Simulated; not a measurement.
# Mg (P6_3/mmc, 2 atoms in the cell): heat capacity C_V against temperature, fitted and tested on a withheld row

System: Mg (P6_3/mmc, 2 atoms in the cell), 2 Mg in the cell. Cell as run: a = 3.191, b = 3.191, c = 5.101 Å, angles 90.0, 90.0, 120.0°, 2 atoms. From the study “Mg (P6_3/mmc, 2 atoms in the cell): from the cell to its phonons”.

Method: DFT PBEsol, scalar-relativistic, plane waves, PAW; PAW set soft_1. Settings shared by all rows: cutoff 420 eV, 15×15×8 k-mesh, 3×3×2 q-mesh, Methfessel-Paxton occupations, smearing width 0.2 eV, PAW set soft 1. These are harmonic frequencies at zero temperature: anharmonic shifts, linewidths and thermal expansion are left out.

Harmonic thermodynamic functions per atom, from the density of states. Interpolated from a 3×3×2 q mesh.

The table, with one value held back:

| temperature (K) | heat capacity C_V (J/mol-atom/K) |
| --- | --- |
| 0 | 0.00 |
| 50 | 5.50 |
| 100 | 15.31 |
| 200 | 21.83 |
| 300 | ? |
| 400 | 24.10 |
| 500 | 24.40 |
| 600 | 24.56 |
| 700 | 24.66 |
| 800 | 24.73 |
| 900 | 24.77 |
| 1000 | 24.80 |

Q: Fit the rows given and predict the heat capacity C_V at temperature = 300 K.

**Law.** At high temperature the harmonic heat capacity approaches 3R as C_V = 3R (1 − Θ²/20T² + b/T⁴), a parabola in 1/T², with Θ the second-moment Debye temperature. Only rows above 0.85 × 3R are used. In symbols, C_V = c0 + c1 w + c2 w², w = 10⁴/T², with heat capacity C_V in J/mol-atom/K.

**Fit.** Least squares on 8 rows gives c0 = 24.9392, c1 = -13.7368 and c2 = 5.2002.

```csv
temperature (K),w,computed,fit,computed − fit
200,0.25,21.83,21.830,0.000
400,0.0625,24.10,24.101,-0.001
500,0.04,24.40,24.398,0.002
600,0.027778,24.56,24.562,-0.002
700,0.020408,24.66,24.661,-0.001
800,0.015625,24.73,24.726,0.004
900,0.012346,24.77,24.770,0.000
1000,0.01,24.80,24.802,-0.002
```

The intercept, 24.94, stands against 3R = 24.94 J/(mol K). From the linear term, Θ = √(−20 × 10⁴ c1 / c0) = 332 K.

**Prediction.** At temperature = 300 K, w = 0.11111, so the law predicts 23.477 J/mol-atom/K. The computed value is 23.48 J/mol-atom/K, within one unit of its last digit of the prediction. The row lies between fitted rows, so this is an interpolation. The miss is of the size of the rounding of the printed values.

Measured cost: 74 s on 4 threads of Arm Neoverse V1, shared host (DFPT phonons, PBEsol, Mg, 2 atoms, k-mesh 15×15×8, cutoff 420 eV, q-mesh 3×3×2).

[Logs are printed without paths, hosts, clocks, repeated set-up lines and the standing remarks that a program may print on its own settings, such as how far it seeks lower states.]

[Hosts, paths, dates, database ids (printed as entryN), source tags and the programs' standing remarks are cut or masked in the printed files.]
